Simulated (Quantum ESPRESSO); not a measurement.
# Bands by layer and vacuum level of the (001) face of hcp Y (6-atom slab), part 5 of 5

How far below the vacuum do the levels of the (001) face of hcp Y (6-atom slab) lie, and where along the normal do they sit?

Quantum ESPRESSO 7.5; DFT, PBEsol, plane waves, ultrasoft GBRV pseudopotentials, scalar-relativistic.

So far. Step 2 (The crystal that the slab is cut from): The run ends at a pressure of -2.06 GPa.

## Step 6: Bands by layer (continued)

A(k,E), top over k along the path and E. Zero: Fermi level.

Ten even steps from '_' (0.00 eV⁻¹) to '@' (2.35 eV⁻¹), each cell a mean:
```
______..::------==++++++++++++++==----------------::..______
....::====--::----++##%%@@@@##++--------------========--....
++++++--::::::::======--------====--::::::::::::----==++++++
@@%%++--::::--======--::::::----==================++**##%%@@
++++**********++==================++++====--::::::::--====++
====++****++--::....................::------------------====
====--::::::....____________________....::::::::::::--======
__..::::::........________________......::------====--::..__
______..::..........__________........::::--------::..______
________..............................::::..________________
__________..............................____________________
______________........................______________________
________________....................________________________
__________________..............____________________________
______________________......________________________________
____________________________________________________________
____________________________________________________________
____________________________________________________________
____________________________________________________________
____________________________________________________________
____________________________________________________________
____________________________________________________________
```
Columns: k along the path (Å⁻¹) from 0 to 2.72; rows upwards: E (eV) from -7.7 to 2.03.

A(k,E), middle over k along the path and E. Zero: Fermi level.

Values in eV⁻¹, 12 rows by 16 columns, each cell a mean:
```
0.21 0.40 0.71 0.84 0.90 1.02 1.16 1.10 0.92 0.89 0.89 0.94 0.95 0.68 0.32 0.21
0.76 0.79 0.68 0.54 0.67 0.76 0.69 0.72 0.74 0.57 0.48 0.39 0.34 0.56 0.80 0.76
0.87 0.84 0.80 0.76 0.50 0.20 0.12 0.14 0.34 0.63 0.71 0.66 0.66 0.67 0.76 0.86
1.28 0.91 0.59 0.43 0.18 0.07 0.05 0.05 0.10 0.28 0.48 0.55 0.54 0.64 0.97 1.29
0.15 0.39 0.40 0.23 0.28 0.26 0.19 0.22 0.30 0.26 0.30 0.53 0.71 0.66 0.40 0.15
0.04 0.06 0.26 0.30 0.19 0.19 0.22 0.21 0.17 0.24 0.36 0.27 0.14 0.10 0.06 0.04
0.02 0.02 0.05 0.23 0.26 0.23 0.21 0.22 0.24 0.28 0.14 0.04 0.03 0.03 0.02 0.02
0.01 0.01 0.02 0.04 0.19 0.25 0.22 0.24 0.25 0.10 0.03 0.02 0.02 0.02 0.01 0.01
0.01 0.01 0.01 0.01 0.03 0.09 0.17 0.13 0.05 0.02 0.01 0.01 0.01 0.01 0.01 0.01
0.01 0.01 0.01 0.01 0.01 0.02 0.02 0.02 0.01 0.01 0.01 0.01 0.01 0.01 0.01 0.01
0.00 0.00 0.01 0.01 0.01 0.01 0.01 0.01 0.01 0.01 0.01 0.01 0.01 0.01 0.00 0.00
0.00 0.00 0.00 0.00 0.00 0.01 0.01 0.01 0.00 0.00 0.00 0.00 0.00 0.00 0.00 0.00
```
Columns: k along the path (Å⁻¹) from 0 to 2.72; rows upwards: E (eV) from -7.7 to 2.03.

Peaks of A(k,E) at the labelled points: for each region the eleven nearest the zero at most, each over 6 % of that point's highest, and the highest may be left out; weight and spread sum the levels within three half widths or 0.3 eV, so near peaks share levels. Peaks of the spectral function:

```tsv
point	weight on	E (eV)	A (1/eV)	weight near the peak	rms spread of levels (eV)
K	total	-0.54	12.08	11	0.219
K	total	0.5	8.214	10	0.359
K	top	-0.64	1.576	1.374	0.251
K	top	-0.04	1.107	2.481	0.438
K	top	0.5	2.749	2.698	0.288
K	middle	-0.5	2.438	1.948	0.161
K	middle	0.96	0.991	0.862	0.211
Γ	total	-4.52	2.102	2	0.19
Γ	total	-4.18	2.234	3	0.379
Γ	total	-3.62	2.078	2	0.272
Γ	total	-2.94	2.03	1	0
Γ	total	-2.24	2.302	2	0.166
Γ	total	-1.98	2.245	2	0.166
Γ	total	0.16	3.746	2	0.011
Γ	total	1.58	12.91	12	0.237
Γ	top	-4.16	0.458	0.588	0.34
Γ	top	-3.62	0.554	0.513	0.27
Γ	top	-2.94	0.456	0.233	0
Γ	top	-2.26	0.335	0.213	0.149
Γ	top	0.14	1.549	0.921	0.011
Γ	top	1.52	2.801	2.321	0.2
Γ	middle	-4.54	0.43	0.267	0.087
Γ	middle	-3.62	0.372	0.221	0.136
Γ	middle	-2.94	0.189	0.077	0
Γ	middle	-1.96	0.404	0.326	0.16
Γ	middle	0.92	1.005	0.921	0.262
Γ	middle	1.62	1.709	1.319	0.152
M	total	-1.52	5.906	6	0.202
M	total	-0.1	5.732	5	0.225
M	total	0.6	4.204	2	0.003
M	total	1.52	7.534	7	0.222
M	top	-1.48	1.246	1.006	0.147
M	top	-0.4	0.796	0.681	0.212
M	top	0.62	1.504	0.861	0.003
M	top	1.5	1.137	1.004	0.199
M	middle	-1.76	0.969	0.893	0.243
M	middle	-1.26	0.705	0.893	0.243
M	middle	-0.62	0.648	0.916	0.251
M	middle	-0.08	1.07	0.916	0.251
M	middle	1.5	1.42	1.152	0.219
```

States with weight above 0.08 nearest the zero at K of the zone, within the window kept, -4.5 to 2.0 eV (levels that the program groups as degenerate share a row):

```tsv
E (eV)	weight, total	weight, top	weight, middle
-0.71	1.00	0.14	0.19
-0.69	2.00	0.33	0.26
-0.63	1.00	0.25	0.01
-0.52	2.00	0.12	0.61
-0.49	1.00	0.14	0.09
-0.42	1.00	0.01	0.58
-0.42	1.00	0.04	0.06
-0.06	2.00	0.33	0.14
0.40	2.00	0.62	0.12
0.53	2.00	0.96	0.00
```

States with weight above 0.08 nearest the zero at Γ of the zone, within the window kept, -4.5 to 2.0 eV (levels that the program groups as degenerate share a row):

```tsv
E (eV)	weight, total	weight, top	weight, middle
0.14	1.00	0.45	0.01
0.16	1.00	0.47	0.00
0.88	1.00	0.03	0.39
0.99	1.00	0.12	0.16
1.31	1.00	0.19	0.10
1.47	2.00	0.58	0.24
1.52	2.00	0.75	0.03
1.64	2.00	0.15	0.38
1.66	2.00	0.22	0.41
1.85	1.00	0.18	0.06
```

States with weight above 0.08 nearest the zero at M of the zone, within the window kept, -4.5 to 2.0 eV (levels that the program groups as degenerate share a row):

```tsv
E (eV)	weight, total	weight, top	weight, middle
-1.32	1.00	0.25	0.07
-1.23	1.00	0.06	0.24
-0.64	1.00	0.21	0.26
-0.39	1.00	0.28	0.04
-0.17	1.00	0.06	0.12
-0.07	1.00	0.10	0.38
-0.04	1.00	0.04	0.12
0.61	1.00	0.43	0.02
0.61	1.00	0.43	0.02
1.37	1.00	0.19	0.21
```

## Step 7: Summary of results

```yaml
work_function: 3.32 eV
states_held_at_the_top: 0.14 eV at Γ (45 % on each face); 0.16 eV at Γ (47 % on each face); 0.53 eV at K (48 % on each face); 0.61 eV at M (43 % on each face)
```

What this shows: The Fermi level of the (001) face of hcp Y (6-atom slab) lies 3.32 eV below the vacuum. 6 levels of weight over 0.3 between −3.0 and 2.0 eV at the labelled points keep to the outer layers (over 36 % in the top region, under 6 % in the middle), as surface states do (in so thin a slab a quantum-well level with a node in the middle can look the same); of these the nearest to the zero is at 0.14 eV (Γ), an empty state that only inverse or two-photon photoemission would see. Small or evenly spaced maxima in the DOS and spectra can be ripples of the k-mesh or the slab's few quantum-well levels. The slab's own atoms span 13.8 Å, so bulk bands appear as a few quantum-well levels, and states of the two faces can mix.

Measured cost of this study's runs, whether or not they are used above (PBEsol, Y, cutoff 544.2 eV), on shared hosts:

| program | run | atoms | k-mesh | hardware | wall time |
| --- | --- | --- | --- | --- | --- |
| Quantum ESPRESSO's pw.x | SCF | 2 | 6×6×4 | 4 MPI ranks of AMD EPYC 9R45 (Zen 5) | 2.8 s |
| Quantum ESPRESSO's pw.x | relaxation of atoms | 6 | 12×12×1 | 4 MPI ranks of AMD EPYC 9R45 (Zen 5) | 6 min |
| Quantum ESPRESSO's pw.x | SCF | 6 | 12×12×1 | 4 MPI ranks of AMD EPYC 9R45 (Zen 5) | 37 s |
| Quantum ESPRESSO's pp.x and average.x | post-processing | 6 | 12×12×1 | 1 thread of AMD EPYC 9R45 (Zen 5) | 2.5 s |
| Quantum ESPRESSO's pw.x | bands at fixed density | 6 | – | 4 MPI ranks of AMD EPYC 9R45 (Zen 5) | 56 s |

Each time is that of one step. Some steps read the files of earlier runs, which need not all be listed here.

[Logs are printed without paths, hosts, clocks, repeated set-up lines and the standing remarks that a program may print on its own settings, such as how far it seeks lower states.]

[Hosts, paths, dates, database ids (printed as entryN), source tags and the programs' standing remarks are cut or masked in the printed files.]

[Maps of the electrostatic potential energy from the unnamed code leave out the sawtooth potential of an applied field or a dipole correction, so their vacuum need not be flat; work functions include it.]
